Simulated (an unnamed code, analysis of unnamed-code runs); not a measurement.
**A hop of O in TaAlO4 (C2/m), charge +1**

How high is the barrier when O changes place in TaAlO4 (C2/m)? The case: V_O hop (2.5 Å), charge +1, in a cell of 48 host atoms with 1 O taken out.

Calculated with the unnamed code; plane-wave PAW DFT, LDA; nudged elastic band between two relaxed defect structures at fixed charge in a uniform background.

### 1. Set-up

The cell holds 47 atoms: 8 Ta, 8 Al and 31 O. Cell: a = 7.420 Å, b = 11.800 Å, c = 12.622 Å, α = 35.2°, β = 95.8°, γ = 78.5°. It derives from TaAlO4 (space group C2/m). Nearest the centre at fractional (0.500, 0.500, 0.500): O30 at 1.26 Å, Ta6 at 1.63 Å, Ta3 at 1.64 Å, O24 at 2.60 Å, O21 at 2.60 Å, O17 at 2.60 Å, O20 at 2.60 Å, Al10 at 2.97 Å. The cell carries charge +1.

The cell's shortest repeat is 7.4 Å.

### 2. Relaxation of the start point, charge +1

The ends come first: from an unrelaxed start the top is counted from too high an energy, and the barrier comes out too low. Small random displacements break the symmetry of the ideal sites, so that the defect can distort if it gains by it. The charge of +1 is set by the electron count, and a uniform background keeps the cell neutral. The cell holds an odd number of electrons, so the run is spin-polarised with the moment held at 1 μB.

Input file qp1_M1.start/input.yaml:

```yaml
crystal:
  lattice:
    - [-1.95138911, 3.74990733, 6.0985647]
    - [10.10038375, 0.0, 6.1005977]
    - [12.05177286, 3.74990733, 0.00203299]
  atoms:
    - { symbol: Ta, position: [0.06302152, 0.16895866, 0.43697848] }
    - { symbol: Ta, position: [0.06302152, 0.16895866, 0.93697848] }
    - { symbol: Ta, position: [0.56302152, 0.66895866, 0.43697848] }
    - { symbol: Ta, position: [0.56302152, 0.66895866, 0.93697848] }
    - { symbol: Ta, position: [0.43697848, 0.33104134, 0.06302152] }
    - { symbol: Ta, position: [0.43697848, 0.33104134, 0.56302152] }
    - { symbol: Ta, position: [0.93697848, 0.83104134, 0.06302152] }
    - { symbol: Ta, position: [0.93697848, 0.83104134, 0.56302152] }
    - { symbol: Al, position: [0.31007227, 0.51089678, 0.18992773] }
    - { symbol: Al, position: [0.31007227, 0.51089678, 0.68992773] }
    - { symbol: Al, position: [0.81007227, 0.01089678, 0.18992773] }
    - { symbol: Al, position: [0.81007227, 0.01089678, 0.68992773] }
    - { symbol: Al, position: [0.18992773, 0.98910322, 0.31007227] }
    - { symbol: Al, position: [0.18992773, 0.98910322, 0.81007227] }
    - { symbol: Al, position: [0.68992773, 0.48910322, 0.31007227] }
    - { symbol: Al, position: [0.68992773, 0.48910322, 0.81007227] }
    - { symbol: O, position: [0.27995597, 0.92200693, 0.22004403] }
    - { symbol: O, position: [0.27995597, 0.92200693, 0.72004403] }
    - { symbol: O, position: [0.77995597, 0.42200693, 0.22004403] }
    - { symbol: O, position: [0.77995597, 0.42200693, 0.72004403] }
    - { symbol: O, position: [0.22004403, 0.57799307, 0.27995597] }
    - { symbol: O, position: [0.22004403, 0.57799307, 0.77995597] }
    - { symbol: O, position: [0.72004403, 0.07799307, 0.27995597] }
    - { symbol: O, position: [0.72004403, 0.07799307, 0.77995597] }
    - { symbol: O, position: [0.40410017, 0.46192015, 0.09589983] }
    - { symbol: O, position: [0.90410017, 0.96192015, 0.09589983] }
    - { symbol: O, position: [0.90410017, 0.96192015, 0.59589983] }
    - { symbol: O, position: [0.09589983, 0.03807985, 0.40410017] }
    - { symbol: O, position: [0.09589983, 0.03807985, 0.90410017] }
    - { symbol: O, position: [0.59589983, 0.53807985, 0.40410017] }
    - { symbol: O, position: [0.59589983, 0.53807985, 0.90410017] }
    - { symbol: O, position: [0.30752488, 0.16616639, 0.19247512] }
    - { symbol: O, position: [0.30752488, 0.16616639, 0.69247512] }
    - { symbol: O, position: [0.80752488, 0.66616639, 0.19247512] }
    - { symbol: O, position: [0.80752488, 0.66616639, 0.69247512] }
    - { symbol: O, position: [0.19247512, 0.33383361, 0.30752488] }
    - { symbol: O, position: [0.19247512, 0.33383361, 0.80752488] }
    - { symbol: O, position: [0.69247512, 0.83383361, 0.30752488] }
    - { symbol: O, position: [0.69247512, 0.83383361, 0.80752488] }
    - { symbol: O, position: [0.06023121, 0.79760417, 0.43976879] }
    - { symbol: O, position: [0.06023121, 0.79760417, 0.93976879] }
    - { symbol: O, position: [0.56023121, 0.29760417, 0.43976879] }
    - { symbol: O, position: [0.56023121, 0.29760417, 0.93976879] }
    - { symbol: O, position: [0.43976879, 0.70239583, 0.06023121] }
    - { symbol: O, position: [0.43976879, 0.70239583, 0.56023121] }
    - { symbol: O, position: [0.93976879, 0.20239583, 0.06023121] }
    - { symbol: O, position: [0.93976879, 0.20239583, 0.56023121] }
total_charge: 1
basis:
  ecutwfc: 420
  xc_grid: 2
hamiltonian:
  xc: lda
kpoints:
  mp_grid: { grid: [1, 1, 1] }
magnetization:
  spin_polarized: true
  initial_magnetization: 1
  spin_locking: { lock_magnetization: hard }
scf:
  occupations: { method: fixed }
  max_iter: 60
output:
  forces: true
relax:
  f_tol: 0.02
  max_steps: 70
  random_displacement: { amplitude: 0.03, seed: 3759 }
```

Run with:

```sh
$ dft run input.yaml --threads 4 --pin off --max-ram 7536MiB --backend cpu --events-out ev --progress --plain --runs-dir out
```

Numbers of over 12 decimals in the logs are rounded to 6 here.

Output:

```text
[... repeated set-up lines and file paths are left out, and long positions are rounded to six places ...]
The last accepted step is kept in <dir> (removed where the run ends without a failure and the disk answers)
Engine: dft, aarch64-unknown-linux-gnu
Pseudopotentials: kind: paw
Pseudopotential: Ta, paw, valence charge 13, recommended cutoff 420 eV (normal), Ta.paw
Pseudopotential: Al, paw, valence charge 3, recommended cutoff 420 eV (normal), Al.paw
Pseudopotential: O, paw, valence charge 6, recommended cutoff 420 eV (normal), O.paw
Functional definition: SPW92
  exchange = slater_x
  correlation = pw_c
Crystal: 47 atoms, lattice volume = 551.255 Å³
Basis set: ecut = 420 eV, 10815 PW (Γ), exchange–correlation on 100×160×180 points (8 copies of the dense FFT grid, shifted against one another)
Bands: 204, of which v1, the nominal top of the filled ones, is band 157 counted from 1 (156 counted from 0)
Symmetry: 1 space group operations
k-points: 1
Non-local potential: Ta, projectors of the file, l = 0: 3, l = 1: 2, l = 2: 2, l = 3: 1
Non-local potential: Al, projectors of the file, l = 0: 2, l = 1: 2, l = 2: 1
Non-local potential: O, projectors of the file, l = 0: 2, l = 1: 2, l = 2: 1
PAW form: soft (Blöchl's): semilocal exchange-correlation on the pseudo side does not see the compensation charge
PAW frozen core: Ta, regenerated for the run's functional, and the local potential with it (the file was generated under x = pbe(κ = 0.804, μ = 0.219515), c = pbe(β = 0.066725))
PAW frozen core: Al, regenerated for the run's functional, and the local potential with it (the file was generated under x = pbe(κ = 0.804, μ = 0.219515), c = pbe(β = 0.066725))
PAW frozen core: O, regenerated for the run's functional, and the local potential with it (the file was generated under x = pbe(κ = 0.804, μ = 0.219515), c = pbe(β = 0.066725))
PAW one-centre angular grid: Ta, 590 points (default); XC on 64 Gauss nodes
PAW one-centre angular grid: Al, 110 points (default); XC on 64 Gauss nodes
PAW one-centre angular grid: O, 110 points (default); XC on 64 Gauss nodes
Initial density: superposition of atomic densities (chi_scale 0.1, normalization cell, long waves kept (reshape's long-wave potential 0.35 eV rms))
Starting moments: Σ|m| = 1 μB on 47 of 47 sites
Initial wavefunctions: pseudopotential atomic-orbital guess
Functional: x = slater, c = lda
SCF iter   1: F=—  HF=-98859.892118 eV  |F-HF|=—  |Δ(HF+E_count)|=         —  Δρ=4.01e-2 (↑3.90e-2 ↓4.01e-2)  dr2=3.76e1  dr2_m=1.07e-1  M=1.000 μB ∫|m|=1.050 μB  β_m=0.30  ethr=3.10e-3  ⟨swp⟩=5.0  Hψ=1246  notcnv=0  defer=90
preconditioner: auto → Resta (q_TF=auto, 2.483 Å⁻¹)  ε∞=4.6  [insulator: Δε(μ)=1.222 eV  Ē_g=13.119 eV  n_scr=128 (ndim 8)  ℏωp=25.0 eV  f_vac=0.038  ε∞_Penn≈4.6]
spin=Collinear: Resta preconditioning applied to the charge; magnetization (m = ρ↑ − ρ↓) channel mixes plain (no charge-response kernel on spin).
SCF iter   2: F=—  HF=-98852.221276 eV  |F-HF|=—  |Δ(HF+E_count)|=    7.67e0  Δρ=2.49e-2 (↑2.43e-2 ↓2.49e-2)  dr2=1.58e1  dr2_m=5.04e-2  M=1.000 μB ∫|m|=1.042 μB  β_m=0.51  ethr=3.10e-3  ⟨swp⟩=2.0  Hψ=616  notcnv=0  defer=90
SCF iter   3: F=—  HF=-98847.116367 eV  |F-HF|=—  |Δ(HF+E_count)|=    5.10e0  Δρ=7.93e-3 (↑7.61e-3 ↓7.93e-3)  dr2=1.49e0  dr2_m=4.80e-3  M=1.000 μB ∫|m|=1.043 μB  β_m=0.55  ethr=3.10e-3  ⟨swp⟩=3.5  Hψ=645  notcnv=0  defer=90
SCF iter   4: F=—  HF=-98846.712363 eV  |F-HF|=—  |Δ(HF+E_count)|=   4.04e-1  Δρ=3.20e-3 (↑3.20e-3 ↓3.08e-3)  dr2=1.86e-1  dr2_m=7.39e-4  M=1.000 μB ∫|m|=1.049 μB  β_m=0.69  ethr=4.75e-4  ⟨swp⟩=2.0  Hψ=622  notcnv=0  defer=91
SCF iter   5: F=—  HF=-98846.704916 eV  |F-HF|=—  |Δ(HF+E_count)|=   7.45e-3  Δρ=1.97e-3 (↑1.94e-3 ↓1.97e-3)  dr2=8.62e-2  dr2_m=4.28e-5  M=1.000 μB ∫|m|=1.053 μB  β_m=0.61  ethr=5.94e-5  ⟨swp⟩=2.0  Hψ=549  notcnv=0  defer=91
SCF iter   6: F=—  HF=-98846.693582 eV  |F-HF|=—  |Δ(HF+E_count)|=   1.13e-2  Δρ=4.65e-4 (↑4.65e-4 ↓4.64e-4)  dr2=8.14e-3  dr2_m=9.99e-6  M=1.000 μB ∫|m|=1.054 μB  β_m=0.81  ethr=2.76e-5  ⟨swp⟩=2.0  Hψ=525  notcnv=0  defer=91
SCF iter   7: F=—  HF=-98846.696654 eV  |F-HF|=—  |Δ(HF+E_count)|=   3.07e-3  Δρ=4.38e-4 (↑4.36e-4 ↓4.38e-4)  dr2=3.73e-3  dr2_m=1.51e-6  M=1.000 μB ∫|m|=1.055 μB  β_m=0.69  ethr=2.60e-6  ⟨swp⟩=2.0  Hψ=619  notcnv=0  defer=91
SCF iter   8: F=—  HF=-98846.696404 eV  |F-HF|=—  |Δ(HF+E_count)|=   2.50e-4  Δρ=1.10e-4 (↑1.06e-4 ↓1.10e-4)  dr2=2.63e-4  dr2_m=1.02e-6  M=1.000 μB ∫|m|=1.055 μB  β_m=0.76  ethr=1.19e-6  ⟨swp⟩=2.0  Hψ=547  notcnv=0  defer=91
SCF iter   9: F=—  HF=-98846.696476 eV  |F-HF|=—  |Δ(HF+E_count)|=   7.16e-5  Δρ=6.06e-5 (↑6.06e-5 ↓5.76e-5)  dr2=7.97e-5  dr2_m=8.73e-8  M=1.000 μB ∫|m|=1.055 μB  β_m=0.72  ethr=8.39e-8  ⟨swp⟩=2.0  Hψ=563  notcnv=0  defer=91
SCF iter  10: F=—  HF=-98846.696482 eV  |F-HF|=—  |Δ(HF+E_count)|=   6.21e-6  Δρ=3.43e-5 (↑3.27e-5 ↓3.43e-5)  dr2=2.37e-5  dr2_m=2.29e-8  M=1.000 μB ∫|m|=1.055 μB  β_m=0.68  ethr=2.55e-8  ⟨swp⟩=2.0  Hψ=545  notcnv=0  defer=91
SCF iter  11: F=-98846.696485 eV  HF=-98846.696485 eV  |F-HF|=8.64e-8  |Δ(HF+E_count)|=   2.70e-6  Δρ=1.05e-5 (↑1.02e-5 ↓1.05e-5)  dr2=2.88e-6  dr2_m=4.13e-9  M=1.000 μB ∫|m|=1.055 μB  ethr=3.19e-9  ⟨swp⟩=4.0  Hψ=1021  notcnv=0
SCF 1 converged in 11 iterations: F = -98846.696485 eV  dr2 = 2.88e-6
  greatest PAW one-centre occupation: 1.000 electrons in one spin orbital (limit 2), on the Ta atom at site 2 (counted from 0), in its partial waves of l = 0
relax step   1: F+E_penalty+E_count = -98846.69648471 eV  Δ(F+E_penalty+E_count) = +0.000e0 eV  max|allowed force component| = 2.712e0 eV/Å  Δτ_max = 0.0000 Å  (11 SCF iters, dr2 threshold 1.00e-5 eV, accepted)
[... the SCF cycles and remarks between the steps are left out from here to the last step ...]
relax step   2: F+E_penalty+E_count = -98847.46972420 eV  Δ(F+E_penalty+E_count) = -7.732e-1 eV  max|allowed force component| = 8.073e-1 eV/Å  Δτ_max = 0.1005 Å  (6 SCF iters, dr2 threshold 1.00e-4 eV, accepted)
relax step   3: F+E_penalty+E_count = -98847.58113961 eV  Δ(F+E_penalty+E_count) = -1.114e-1 eV  max|allowed force component| = 4.290e-1 eV/Å  Δτ_max = 0.0481 Å  (6 SCF iters, dr2 threshold 4.07e-5 eV, accepted)
relax step   4: F+E_penalty+E_count = -98847.64769694 eV  Δ(F+E_penalty+E_count) = -6.656e-2 eV  max|allowed force component| = 1.635e-1 eV/Å  Δτ_max = 0.0907 Å  (6 SCF iters, dr2 threshold 1.63e-5 eV, accepted)
relax step   5: F+E_penalty+E_count = -98847.65335374 eV  Δ(F+E_penalty+E_count) = -5.657e-3 eV  max|allowed force component| = 1.024e-1 eV/Å  Δτ_max = 0.0317 Å  (6 SCF iters, dr2 threshold 3.88e-6 eV, accepted)
relax step   6: F+E_penalty+E_count = -98847.65472210 eV  Δ(F+E_penalty+E_count) = -1.368e-3 eV  max|allowed force component| = 9.212e-3 eV/Å  Δτ_max = 0.0101 Å  (5 SCF iters, dr2 threshold 1.52e-6 eV, accepted)
iter 1 solved again at ethr=4.32e-10 eV; its pass at ethr=3.10e-3 eV (dr2=1.35e-6 eV) is discarded
SCF iter   1: F=—  HF=-98847.654723 eV  |F-HF|=—  |Δ(HF+E_count)|=         —  Δρ=7.88e-6 (↑7.88e-6 ↓7.85e-6)  dr2=1.35e-6  dr2_m=9.75e-10  M=1.000 μB ∫|m|=1.053 μB  β_m=0.30  ethr=4.32e-10  ⟨swp⟩=1.0  Hψ=864  notcnv=0  defer=80
SCF iter   2: F=—  HF=-98847.654723 eV  |F-HF|=—  |Δ(HF+E_count)|=   2.18e-7  Δρ=3.35e-6 (↑3.35e-6 ↓3.31e-6)  dr2=3.53e-7  dr2_m=5.47e-10  M=1.000 μB ∫|m|=1.053 μB  β_m=0.39  ethr=4.32e-10  ⟨swp⟩=2.0  Hψ=505  notcnv=0  defer=80
SCF iter   3: F=—  HF=-98847.654723 eV  |F-HF|=—  |Δ(HF+E_count)|=   3.25e-8  Δρ=1.77e-6 (↑1.77e-6 ↓1.76e-6)  dr2=1.41e-7  dr2_m=1.81e-10  M=1.000 μB ∫|m|=1.053 μB  β_m=0.70  ethr=3.19e-11  ⟨swp⟩=4.0  Hψ=978  notcnv=0
SCF iter   4: F=-98847.654723 eV  HF=-98847.654723 eV  |F-HF|=1.66e-8  |Δ(HF+E_count)|=   8.82e-9  Δρ=1.06e-6 (↑1.06e-6 ↓1.06e-6)  dr2=2.32e-8  dr2_m=4.50e-12  M=1.000 μB ∫|m|=1.053 μB  ethr=3.19e-11  ⟨swp⟩=3.5  Hψ=1003  notcnv=0
SCF 7 converged in 4 iterations: F = -98847.654723 eV  dr2 = 2.32e-8
relax step   7: F+E_penalty+E_count = -98847.65472283 eV  Δ(F+E_penalty+E_count) = -7.371e-7 eV  max|allowed force component| = 9.232e-3 eV/Å  Δτ_max = 0.0000 Å  (4 SCF iters, accepted)
SCF converged after 4 iterations
Magnetization: 1.0000 μB (157.0000 up, 156.0000 down)
Absolute magnetization: 1.0551 μB (∫|ρ↑−ρ↓|, with the PAW one-centre terms)
Spin contamination: 0.0013 ħ² per cell (⟨S²⟩ above its minimum at these occupations)
Per-site moments (μB) at R_I (Å): [(0.000425862, 0.742293), (0.0031706, 0.752968), (0.00970312, 0.733373), [... 44 left out ...]
Free energy (F): -98847.654723 eV
Harris-Foulkes:  -98847.654723 eV  (|F-HF|=1.66e-8)
Internal energy: -98847.654723 eV  (E = F + TS)
E sigma→0 (E₀):  -98847.654723 eV
Fermi energy:    8.743732 (↑ 8.743732, ↓ 6.469146) eV
--- Per-component energies (eV) ---
  E_band       = -2156.485216
  E_kinetic    = 8555.674990
  E_local      = -21726.159867  (includes V_loc(G=0)·N_el)
  E_nonlocal   = 1794.687435
  E_hartree    = 8053.939842
  E_xc         = -4292.717228
  E_vxc        = -4751.870149  (∫ρ·V_xc dr)
  E_paw        = -73315.338359  (= ΣΔE_a)
  E_vpaw       = -2136.780690  (= ΣTr[D̂ρ^β])
  E_aug_tail   = 0.079639  (compensation charges beyond the density's cutoff)
  E_ewald      = -17923.342696
  E_core_change = 5.521521  (= ΣΔE_core)
  E_smearing   = -0.000000  (= −TS)
  E_closure    = 0.000000  (closes the sum)
  E_deformation_potential = 16.336094  (in the stress; not in F)
  Σ components = -98847.654723   (vs F -98847.654723, Δ=0.00e0)
--- Forces (eV/Å), atoms counted from 1 ---
  atom   1  Ta     0.00890282     0.00342704     0.00923248
  atom   2  Ta    -0.00495276     0.00218640     0.00264594
  atom   3  Ta    -0.00904608    -0.00667765     0.00307726
  [... 2 atoms left out ...]
  atom   6  Ta     0.00488621     0.00310279    -0.00829342
  [... 3 atoms left out ...]
  atom  10  Al     0.00010963     0.00122949    -0.00759849
  [... 4 atoms left out ...]
  atom  15  Al     0.00565823     0.00439710     0.00198081
  [... 1 atom left out ...]
  atom  17  O      0.00121019     0.00129198     0.00075467
  [... 2 atoms left out ...]
  atom  20  O      0.00306693     0.00086307    -0.00627416
  atom  21  O     -0.00428419    -0.00243290     0.00348370
  [... 2 atoms left out ...]
  atom  24  O     -0.00450380    -0.00087719     0.00373890
  [... 5 atoms left out ...]
  atom  30  O     -0.00316172    -0.00172937     0.00384878
  [... 14 atoms left out ...]
  atom  45  O      0.00684111    -0.00023013     0.00137170
  [... 2 atoms left out ...]
  max |Σ_I F_I| component: 1.95e-5 eV/Å
--- Relaxed structure (7 steps of the walk, 7 accepted, 0 SCFs on fresh bases) ---
  F+E_penalty+E_count = -98847.65472283 eV   max|allowed force component| = 9.232e-3 eV/Å
  atoms:
    - { symbol: Ta, position: [0.063245, 0.168189, 0.437172] }
    - { symbol: Ta, position: [0.067004, 0.169887, 0.933514] }
    - { symbol: Ta, position: [0.568833, 0.674753, 0.431757] }
    [... 2 atoms left out ...]
    - { symbol: Ta, position: [0.437633, 0.326990, 0.562683] }
    [... 3 atoms left out ...]
    - { symbol: Al, position: [0.303467, 0.515455, 0.697009] }
    [... 4 atoms left out ...]
    - { symbol: Al, position: [0.689353, 0.489117, 0.310992] }
    [... 1 atom left out ...]
    - { symbol: O, position: [0.282913, 0.919159, 0.218907] }
    [... 2 atoms left out ...]
    - { symbol: O, position: [0.781693, 0.420585, 0.717538] }
    - { symbol: O, position: [0.218146, 0.577406, 0.283549] }
    [... 2 atoms left out ...]
    - { symbol: O, position: [0.716820, 0.078703, 0.782227] }
    [... 5 atoms left out ...]
    - { symbol: O, position: [0.589724, 0.533462, 0.410852] }
    [... 14 atoms left out ...]
    - { symbol: O, position: [0.437705, 0.691291, 0.562842] }
    [... 2 atoms left out ...]
```

It took 28 s on 4 threads of Arm Neoverse V2, shared host; peak memory 0.92 GiB; 1.8 min of CPU time.

Step by step:

```tsv
step	energy less that of the first step (eV)	largest force component (eV/Å)
1	0.0000	2.7125
2	-0.7732	0.8073
3	-0.8847	0.4290
4	-0.9512	0.1635
5	-0.9569	0.1024
6	-0.9582	0.0092
7	-0.9582	0.0092
```

The atoms that moved most (Å, from the sites as typed, ahead of the random displacement, the mean shift of all atoms taken out):

```tsv
atom	dx	dy	dz	length
Al10	0.142	0.000	-0.009	0.142
O37	-0.113	0.000	0.050	0.124
O45	-0.079	0.000	-0.077	0.110
O30	0.045	0.000	-0.063	0.077
Ta3	-0.018	0.001	0.074	0.076
O22	0.053	0.000	-0.046	0.070
O38	-0.050	0.001	0.048	0.069
O32	-0.031	0.054	-0.009	0.063
```

Neighbours of O30 at the end:

```tsv
atom	distance (Å)
Ta3	1.870
Al15	1.876
Ta6	2.187
O42	2.552
O34	2.700
O24	2.761
O21	2.762
O47	2.895
O44	2.896
O17	2.913
O20	2.913
O38	2.939
```

This step gave:

* free energy: -98847.6547 eV
* total moment: 1 μB
* integral of the absolute spin density: 1.055 μB
* spin contamination: 0.001350
* largest move from the ideal geometry of this structure, a common shift of the far atoms taken out: 0.1467 Å

The relaxation gained 0.958 eV and ended with a largest force component of 0.0092 eV/Å.

(Part 1 of 4 ends here.)

[Logs are printed without paths, hosts, clocks, repeated set-up lines and the standing remarks that a program may print on its own settings, such as how far it seeks lower states.]

[Hosts, paths, dates, database ids (printed as entryN), source tags and the programs' standing remarks are cut or masked in the printed files.]
